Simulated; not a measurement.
# F_i (9-fold void) (−1) in a 72-atom cell of CsAlF4 (P-62m)

Aim: the structure, spin and electronic states of F_i (9-fold void) in CsAlF4 (P-62m) with charge −1. The model is a cell of 72 host atoms with 1 F put in.

Calculated with an electronic-structure code; plane-wave PAW DFT, PBEsol; relaxation and single points of a defect supercell at fixed charge in a uniform background.

## (1) Starting point

The cell holds 73 atoms: 12 Cs, 12 Al and 49 F. Its edges and angles: a = 9.436 Å, b = 9.436 Å, c = 14.886 Å, α = 90.0°, β = 90.0°, γ = 120.0°. It derives from CsAlF4 (space group P-62m). Nearest the centre at fractional (0.667, 0.333, 0.625): F73 at 0.00 Å, F50 at 2.76 Å, F68 at 2.76 Å, F45 at 2.76 Å, F63 at 2.76 Å, F49 at 2.76 Å, F67 at 2.76 Å, Cs39 at 2.80 Å. The cell carries charge −1.

As a file:

```xyz
73
Lattice="9.4361 0.0000 0.0000 -4.7181 8.1719 0.0000 0.0000 0.0000 14.8865" Properties=species:S:1:pos:R:3 pbc="T T T"
Cs   -2.6842    4.6491    1.8608
Cs    2.0339    3.5228    1.8608
Cs    5.3684    0.0000    1.8608
Al    2.0652    0.0000    0.0000
Al    3.6855    6.3834    0.0000
Al   -1.0326    1.7885    0.0000
F     1.9888    0.0000    1.8608
F    -0.9944    1.7223    1.8608
F     3.2569    1.2954    0.0000
F    -3.9817    6.8965    0.0000
F     7.9634    0.0000    0.0000
F    -0.5066    3.4682    0.0000
F     4.2114    4.7037    0.0000
F     6.6859    2.1728    0.0000
F     3.7237    6.4496    1.8608
F     1.9678    5.9991    0.0000
F    -1.4612    6.8765    0.0000
F     0.7364    1.2754    0.0000
Cs   -2.6842    4.6491    5.5824
Cs    2.0339    3.5228    5.5824
Cs    5.3684    0.0000    5.5824
Al    2.0652    0.0000    3.7216
Al    3.6855    6.3834    3.7216
Al   -1.0326    1.7885    3.7216
F     1.9888    0.0000    5.5824
F    -0.9944    1.7223    5.5824
F     3.2569    1.2954    3.7216
F    -3.9817    6.8965    3.7216
F     7.9634    0.0000    3.7216
F    -0.5066    3.4682    3.7216
F     4.2114    4.7037    3.7216
F     6.6859    2.1728    3.7216
F     3.7237    6.4496    5.5824
F     1.9678    5.9991    3.7216
F    -1.4612    6.8765    3.7216
F     0.7364    1.2754    3.7216
Cs   -2.6842    4.6491    9.3040
Cs    2.0339    3.5228    9.3040
Cs    5.3684    0.0000    9.3040
Al    2.0652    0.0000    7.4432
Al    3.6855    6.3834    7.4432
Al   -1.0326    1.7885    7.4432
F     1.9888    0.0000    9.3040
F    -0.9944    1.7223    9.3040
F     3.2569    1.2954    7.4432
F    -3.9817    6.8965    7.4432
F     7.9634    0.0000    7.4432
F    -0.5066    3.4682    7.4432
F     4.2114    4.7037    7.4432
F     6.6859    2.1728    7.4432
F     3.7237    6.4496    9.3040
F     1.9678    5.9991    7.4432
F    -1.4612    6.8765    7.4432
F     0.7364    1.2754    7.4432
Cs   -2.6842    4.6491   13.0257
Cs    2.0339    3.5228   13.0257
Cs    5.3684    0.0000   13.0257
Al    2.0652    0.0000   11.1649
Al    3.6855    6.3834   11.1649
Al   -1.0326    1.7885   11.1649
F     1.9888    0.0000   13.0257
F    -0.9944    1.7223   13.0257
F     3.2569    1.2954   11.1649
F    -3.9817    6.8965   11.1649
F     7.9634    0.0000   11.1649
F    -0.5066    3.4682   11.1649
F     4.2114    4.7037   11.1649
F     6.6859    2.1728   11.1649
F     3.7237    6.4496   13.0257
F     1.9678    5.9991   11.1649
F    -1.4612    6.8765   11.1649
F     0.7364    1.2754   11.1649
F     4.7181    2.7240    9.3040
```

Screening for the image-charge correction: ε∞ = (2.16, 2.16, 2.23), ε0 = (6.67, 6.67, 8.00), computed on the host (DFPT, PBEsol).

The cell's shortest repeat is 9.4 Å.

## (2) Relaxation, PBEsol

The atoms start from small random displacements, which break the site symmetry. Forces are taken at one point at (¼, ¼, ¼). The cell holds 1 electron more than the neutral one, with a uniform background that keeps it neutral on the whole.

The input, qm1.relax/input.yaml:

```yaml
crystal:
  lattice:
    - [9.43611706, 3.0e-08, 0.0]
    - [-4.71805856, 8.17191707, 0.0]
    - [0.0, 0.0, 3.72161862]
  atoms:
    - { symbol: Cs, position: [0.0, 0.56891567, 0.5] }
    - { symbol: Cs, position: [0.43108433, 0.43108433, 0.5] }
    - { symbol: Cs, position: [0.56891567, 0.0, 0.5] }
    - { symbol: Al, position: [0.21885708, 0.0, 0.0] }
    - { symbol: Al, position: [0.78114292, 0.78114292, 0.0] }
    - { symbol: Al, position: [0.0, 0.21885708, 0.0] }
    - { symbol: F, position: [0.21076348, 0.0, 0.5] }
    - { symbol: F, position: [0.0, 0.21076348, 0.5] }
    - { symbol: F, position: [0.42440629, 0.15851452, 0.0] }
    - { symbol: F, position: [0.0, 0.84392516, 0.0] }
    - { symbol: F, position: [0.84392516, 0.0, 0.0] }
    - { symbol: F, position: [0.15851452, 0.42440629, 0.0] }
    - { symbol: F, position: [0.73410823, 0.57559371, 0.0] }
    - { symbol: F, position: [0.84148548, 0.26589177, 0.0] }
    - { symbol: F, position: [0.78923652, 0.78923652, 0.5] }
    - { symbol: F, position: [0.57559371, 0.73410823, 0.0] }
    - { symbol: F, position: [0.26589177, 0.84148548, 0.0] }
    - { symbol: F, position: [0.15607484, 0.15607484, 0.0] }
  supercell: [1, 1, 4]
  defects:
    - { interstitial: { symbol: F, position: [0.666667, 0.333333, 0.625] } }
total_charge: -1
basis:
  ecutwfc: 420
  xc_grid: 2
hamiltonian:
  xc: pbesol
kpoints:
  mp_grid: { grid: [1, 1, 1], shift: [0.25, 0.25, 0.25] }
scf:
  occupations: { method: fixed }
  max_iter: 100
output:
  forces: true
  charged_corrections: { epsilon: [2.16, 2.16, 2.23], static_epsilon: [6.67, 6.67, 8.0] }
relax:
  f_tol: 0.02
  max_steps: 80
  random_displacement: { seed: 211 }
checkpoint:
  write: "../qm1.relax.run"
  compress: false
  write_wavefunctions: true
  write_every: 100000
```

On the command line:

```console
$ dft run input.yaml --threads 4 --pin off --max-ram 6594MiB --backend cpu --events-out ev --progress --plain --runs-dir out
```

Numbers of over 12 decimals in the logs are rounded to 6 here.

Log:

```text
[... repeated set-up lines and file paths are left out, and long positions are rounded to six places ...]
Engine: dft, aarch64-unknown-linux-gnu
Pseudopotentials: kind: paw
Pseudopotential: Cs, paw, valence charge 9, recommended cutoff 420 eV (normal), Cs.paw
Pseudopotential: Al, paw, valence charge 3, recommended cutoff 420 eV (normal), Al.paw
Pseudopotential: F, paw, valence charge 7, recommended cutoff 420 eV (normal), F.paw
Functional definition: PBEsol
  exchange = pbesol_x
  correlation = pbesol_c
Crystal: 73 atoms, lattice volume = 1147.913 Å³
Basis set: ecut = 420 eV, 22453 PW (Γ), exchange–correlation on 128×128×200 points (8 copies of the dense FFT grid, shifted against one another)
Bands: 317, of which v1, the nominal top of the filled ones, is band 244 counted from 1 (243 counted from 0)
Symmetry: 1 space group operations
k-points: 1
Non-local potential: Cs, projectors of the file, l = 0: 3, l = 1: 2, l = 2: 2, l = 3: 2
Non-local potential: Al, projectors of the file, l = 0: 2, l = 1: 2, l = 2: 1
Non-local potential: F, projectors of the file, l = 0: 2, l = 1: 2, l = 2: 1
PAW form: soft (Blöchl's): semilocal exchange-correlation on the pseudo side does not see the compensation charge
PAW frozen core: Cs, regenerated for the run's functional, and the local potential with it (the file was generated under x = pbe(κ = 0.804, μ = 0.219515), c = pbe(β = 0.066725))
PAW frozen core: Al, regenerated for the run's functional, and the local potential with it (the file was generated under x = pbe(κ = 0.804, μ = 0.219515), c = pbe(β = 0.066725))
PAW frozen core: F, regenerated for the run's functional, and the local potential with it (the file was generated under x = pbe(κ = 0.804, μ = 0.219515), c = pbe(β = 0.066725))
PAW one-centre angular grid: Cs, 194 points (default); XC on 64 Gauss nodes
PAW one-centre angular grid: Al, 110 points (default); XC on 64 Gauss nodes
PAW one-centre angular grid: F, 110 points (default); XC on 64 Gauss nodes
Initial density: superposition of atomic densities (neutral atoms scaled as one to the charged cell's electrons: chi_scale 0, normalization atom), corrected by the library's trained network
Initial wavefunctions: pseudopotential atomic-orbital guess
Functional: x = pbesol(κ = 0.804, μ = 0.123457), c = pbesol(β = 0.046)
SCF iter   1: F=—  HF=-112646.271657 eV  |F-HF|=—  |Δ(HF+E_count)|=         —  Δρ=1.84e-2  dr2=2.78e0  ethr=1.77e-3  ⟨swp⟩=7.0  Hψ=1433  notcnv=0  defer=71
preconditioner: auto → Resta (q_TF=auto, 2.366 Å⁻¹)  ε∞=3.0  [insulator: Δε(μ)=5.085 eV  Ē_g=17.277 eV  n_scr=262 (ndim 8)  ℏωp=24.2 eV  f_vac=0.096  ε∞_Penn≈3.0]
SCF iter   2: F=—  HF=-112645.434253 eV  |F-HF|=—  |Δ(HF+E_count)|=   8.37e-1  Δρ=4.22e-3  dr2=1.63e-1  ethr=5.70e-4  ⟨swp⟩=2.0  Hψ=512  notcnv=0  defer=71
SCF iter   3: F=—  HF=-112645.398203 eV  |F-HF|=—  |Δ(HF+E_count)|=   3.61e-2  Δρ=1.48e-3  dr2=6.17e-2  ethr=3.34e-5  ⟨swp⟩=3.0  Hψ=513  notcnv=0  defer=71
SCF iter   4: F=—  HF=-112645.383717 eV  |F-HF|=—  |Δ(HF+E_count)|=   1.45e-2  Δρ=1.78e-3  dr2=2.32e-2  ethr=1.27e-5  ⟨swp⟩=3.0  Hψ=441  notcnv=0  defer=71
SCF iter   5: F=—  HF=-112645.377439 eV  |F-HF|=—  |Δ(HF+E_count)|=   6.28e-3  Δρ=2.51e-4  dr2=7.89e-4  ethr=4.75e-6  ⟨swp⟩=2.0  Hψ=512  notcnv=0  defer=71
SCF iter   6: F=—  HF=-112645.376656 eV  |F-HF|=—  |Δ(HF+E_count)|=   7.83e-4  Δρ=1.43e-4  dr2=1.65e-4  ethr=1.62e-7  ⟨swp⟩=2.0  Hψ=456  notcnv=0  defer=71
SCF iter   7: F=-112645.376658 eV  HF=-112645.376650 eV  |F-HF|=7.88e-6  |Δ(HF+E_count)|=   5.93e-6  Δρ=3.40e-5  dr2=9.42e-6  ethr=2.05e-9  ⟨swp⟩=4.0  Hψ=1210  notcnv=0
SCF 1 converged in 7 iterations: F = -112645.376658 eV  dr2 = 9.42e-6
  greatest PAW one-centre occupation: 0.929 electrons in one spin orbital (limit 2), on the F atom at site 67 (counted from 0), in its partial waves of l = 0
relax step   1: F+E_penalty+E_count = -112645.37665825 eV  Δ(F+E_penalty+E_count) = +0.000e0 eV  max|allowed force component| = 2.253e0 eV/Å  Δτ_max = 0.0000 Å  (7 SCF iters, dr2 threshold 1.00e-5 eV, accepted)
[... the SCF cycles and remarks between the steps are left out from here to the last step ...]
relax step   2: F+E_penalty+E_count = -112646.78445378 eV  Δ(F+E_penalty+E_count) = -1.408e0 eV  max|allowed force component| = 1.765e0 eV/Å  Δτ_max = 0.1996 Å  (6 SCF iters, dr2 threshold 1.00e-4 eV, accepted)
relax step   3: F+E_penalty+E_count = -112647.44921930 eV  Δ(F+E_penalty+E_count) = -6.648e-1 eV  max|allowed force component| = 8.655e-1 eV/Å  Δτ_max = 0.1303 Å  (6 SCF iters, dr2 threshold 1.00e-4 eV, accepted)
relax step   4: F+E_penalty+E_count = -112647.65011048 eV  Δ(F+E_penalty+E_count) = -2.009e-1 eV  max|allowed force component| = 2.091e-1 eV/Å  Δτ_max = 0.2000 Å  (6 SCF iters, dr2 threshold 1.00e-4 eV, accepted)
relax step   5: F+E_penalty+E_count = -112647.70512433 eV  Δ(F+E_penalty+E_count) = -5.501e-2 eV  max|allowed force component| = 4.379e-2 eV/Å  Δτ_max = 0.0842 Å  (7 SCF iters, dr2 threshold 2.73e-6 eV, accepted)
SCF iter   1: F=—  HF=-112647.711613 eV  |F-HF|=—  |Δ(HF+E_count)|=         —  Δρ=7.54e-4  dr2=4.65e-3  ethr=4.50e-6  ⟨swp⟩=5.0  Hψ=643  notcnv=0  defer=71
SCF iter   2: F=—  HF=-112647.710580 eV  |F-HF|=—  |Δ(HF+E_count)|=   1.03e-3  Δρ=3.66e-4  dr2=1.06e-3  ethr=9.52e-7  ⟨swp⟩=2.0  Hψ=465  notcnv=0  defer=70
SCF iter   3: F=—  HF=-112647.710353 eV  |F-HF|=—  |Δ(HF+E_count)|=   2.27e-4  Δρ=8.78e-5  dr2=6.26e-5  ethr=2.16e-7  ⟨swp⟩=2.0  Hψ=435  notcnv=0  defer=66
SCF iter   4: F=—  HF=-112647.707282 eV  |F-HF|=—  |Δ(HF+E_count)|=   3.07e-3  Δρ=3.97e-5  dr2=1.37e-5  ethr=1.28e-8  ⟨swp⟩=3.0  Hψ=498  notcnv=0  defer=66
SCF iter   5: F=—  HF=-112647.707282 eV  |F-HF|=—  |Δ(HF+E_count)|=   3.17e-7  Δρ=1.22e-5  dr2=1.40e-6  ethr=2.81e-9  ⟨swp⟩=2.0  Hψ=438  notcnv=0  defer=66
SCF iter   6: F=—  HF=-112647.707282 eV  |F-HF|=—  |Δ(HF+E_count)|=   3.11e-7  Δρ=5.05e-6  dr2=2.24e-7  ethr=2.87e-10  ⟨swp⟩=2.0  Hψ=494  notcnv=0  defer=66
SCF iter   7: F=-112647.707282 eV  HF=-112647.707282 eV  |F-HF|=2.14e-8  |Δ(HF+E_count)|=   1.11e-7  Δρ=1.18e-6  dr2=1.57e-8  ethr=2.05e-11  ⟨swp⟩=4.0  Hψ=942  notcnv=0
SCF 6 converged in 7 iterations: F = -112647.707282 eV  dr2 = 1.57e-8
relax step   6: F+E_penalty+E_count = -112647.70728201 eV  Δ(F+E_penalty+E_count) = -2.158e-3 eV  max|allowed force component| = 1.424e-2 eV/Å  Δτ_max = 0.0165 Å  (7 SCF iters, accepted)
NSCF: frozen V_eff on 1 k-points
the band table was solved once a step of the walk had ended and its energy, with any forces and stress, was formed, with the checks that follow a solve (1467 applications of the Hamiltonian). They found nothing against the state; [...]
SCF converged after 7 iterations
Free energy (F): -112647.707282 eV
Harris-Foulkes:  -112647.707282 eV  (|F-HF|=2.14e-8)
Internal energy: -112647.707282 eV  (E = F + TS)
E sigma→0 (E₀):  -112647.707282 eV
Fermi energy:    4.174551 eV
--- Per-component energies (eV) ---
  E_band       = -2355.905028
  E_kinetic    = 12209.549344
  E_local      = -39278.426234  (includes V_loc(G=0)·N_el)
  E_nonlocal   = 4101.274903
  E_hartree    = 15523.647564
  E_xc         = -6441.295819
  E_vxc        = -6890.207423  (∫ρ·V_xc dr)
  E_paw        = -74761.714168  (= ΣΔE_a)
  E_vpaw       = -3545.497496  (= ΣTr[D̂ρ^β])
  E_aug_tail   = 0.101165  (compensation charges beyond the density's cutoff)
  E_ewald      = -24004.883316
  E_core_change = 4.039278  (= ΣΔE_core)
  E_smearing   = -0.000000  (= −TS)
  E_closure    = 0.000000  (closes the sum)
  E_deformation_potential = -12.962463  (in the stress; not in F)
  Σ components = -112647.707282   (vs F -112647.707282, Δ=0.00e0)
--- Forces (eV/Å), atoms counted from 1 ---
  atom   1  Cs     0.00058217    -0.00104163     0.00073300
  atom   2  Cs     0.00020147     0.00182134     0.00106861
  [... 34 atoms left out ...]
  atom  37  Cs     0.00206928    -0.00771707    -0.00028237
  atom  38  Cs     0.00626194     0.00551264    -0.00028327
  atom  39  Cs    -0.01119203     0.00365928    -0.00025906
  [... 5 atoms left out ...]
  atom  45  F     -0.00069865     0.00148889    -0.00115585
  [... 3 atoms left out ...]
  atom  49  F     -0.00030085    -0.00214250    -0.00093021
  atom  50  F     -0.00646399     0.00182952    -0.00187148
  [... 12 atoms left out ...]
  atom  63  F      0.00099891     0.00249328     0.00269615
  [... 3 atoms left out ...]
  atom  67  F     -0.00170727    -0.00464054     0.00044176
  atom  68  F     -0.00526143     0.00166708     0.00114031
  [... 4 atoms left out ...]
  atom  73  F      0.00672406    -0.00280300     0.00183874
  max |Σ_I F_I| component: 5.11e-5 eV/Å
--- Charged-cell corrections in eV (Makov–Payne, q = -1.000 e, ε = [6.670, 6.670, 8.000]) ---
  F (periodic)     = -112647.707282  (uncorrected; the corrections below are reported, never added to it)
  E_corr1          = +0.258125  (monopole, q²α_M/2ε̄L, of the cell on which ε is isotropic)
  F Makov-Payne    = -112647.449157  (F + E_corr1; no measured alignment; for a localised charge, not one spread in a band: unchecked)
  no potential alignment in this run, which stands beside a crystal: run the host's input off dft write-host-input, and read the two finished runs by dft place-levels (neither reads a slab, a wire or a sheet, whose cell leaves a vacuum)
--- Band table (eV) ---
  k-point 0: bands = ["-20.0781", "-19.9492", "-19.8455", "-19.7398", [... 309 left out ...] "14.2143", "14.2436", "14.2814", "14.3255"]
--- Relaxed structure (6 steps of the walk, 6 accepted, 0 SCFs on fresh bases) ---
  F+E_penalty+E_count = -112647.70728201 eV   max|allowed force component| = 1.424e-2 eV/Å
  atoms:
    - { symbol: Cs, position: [-0.000166, 0.567871, 0.125312] }
    - { symbol: Cs, position: [0.432331, 0.432810, 0.125274] }
    [... 34 atoms left out ...]
    - { symbol: Cs, position: [-0.025134, 0.551389, 0.625314] }
    - { symbol: Cs, position: [0.449127, 0.424658, 0.625284] }
    - { symbol: Cs, position: [0.575235, 0.024875, 0.625307] }
    [... 5 atoms left out ...]
    - { symbol: F, position: [0.418187, 0.152849, 0.487618] }
    [... 3 atoms left out ...]
    - { symbol: F, position: [0.734263, 0.581951, 0.487601] }
    - { symbol: F, position: [0.847176, 0.265801, 0.487303] }
    [... 12 atoms left out ...]
    - { symbol: F, position: [0.418074, 0.152919, 0.762969] }
    [... 3 atoms left out ...]
    - { symbol: F, position: [0.734197, 0.582093, 0.763033] }
    - { symbol: F, position: [0.847111, 0.265898, 0.763290] }
    [... 4 atoms left out ...]
    - { symbol: F, position: [0.666727, 0.333505, 0.625229] }
```

It took 95 s on 4 threads of Arm Neoverse V2, shared host; peak memory 2.2 GiB.

The steps of the relaxation:

```
step  energy less that of the first step (eV)  largest force component (eV/Å)
   1                                   0.0000                          2.2529
   2                                  -1.4078                          1.7651
   3                                  -2.0726                          0.8655
   4                                  -2.2735                          0.2091
   5                                  -2.3285                          0.0438
   6                                  -2.3306                          0.0142
```

The atoms that moved most (Å, from the sites as typed, ahead of the random displacement, the mean shift of all atoms taken out):

```
atom      dx      dy      dz  length
Cs38   0.204  -0.055   0.000   0.211
Cs37  -0.151  -0.146   0.000   0.210
Cs39  -0.054   0.201   0.000   0.208
 F50   0.058  -0.003  -0.193   0.202
 F68   0.057  -0.002   0.193   0.202
 F67  -0.026   0.051   0.190   0.198
 F49  -0.025   0.050  -0.189   0.197
 F45  -0.028  -0.049  -0.189   0.197
```

The largest force component ends at 0.0142 eV/Å, within the tolerance of 0.02 eV/Å. The energy fell by 2.33 eV, counted from the randomly displaced start.

Neighbours of F73 at the end:

```
atom  distance (Å)
Cs37         2.589
Cs39         2.591
Cs38         2.593
 F45         2.933
 F49         2.934
 F50         2.934
 F68         2.935
 F63         2.935
 F67         2.936
```

[end of part 1 of 2]

[Logs are printed without paths, hosts, clocks, repeated set-up lines and the standing remarks that a program may print on its own settings, such as how far it seeks lower states.]

[Hosts, paths, dates, database ids (printed as entryN), source tags and the programs' standing remarks are cut or masked in the printed files.]

[A defect's name tells the site on which it was built; relaxed atoms can leave that site.]

[For some hosts the program warned that the k-mesh of the response run may be too coarse for force constants and the static dielectric constant; such warnings are not shown here.]
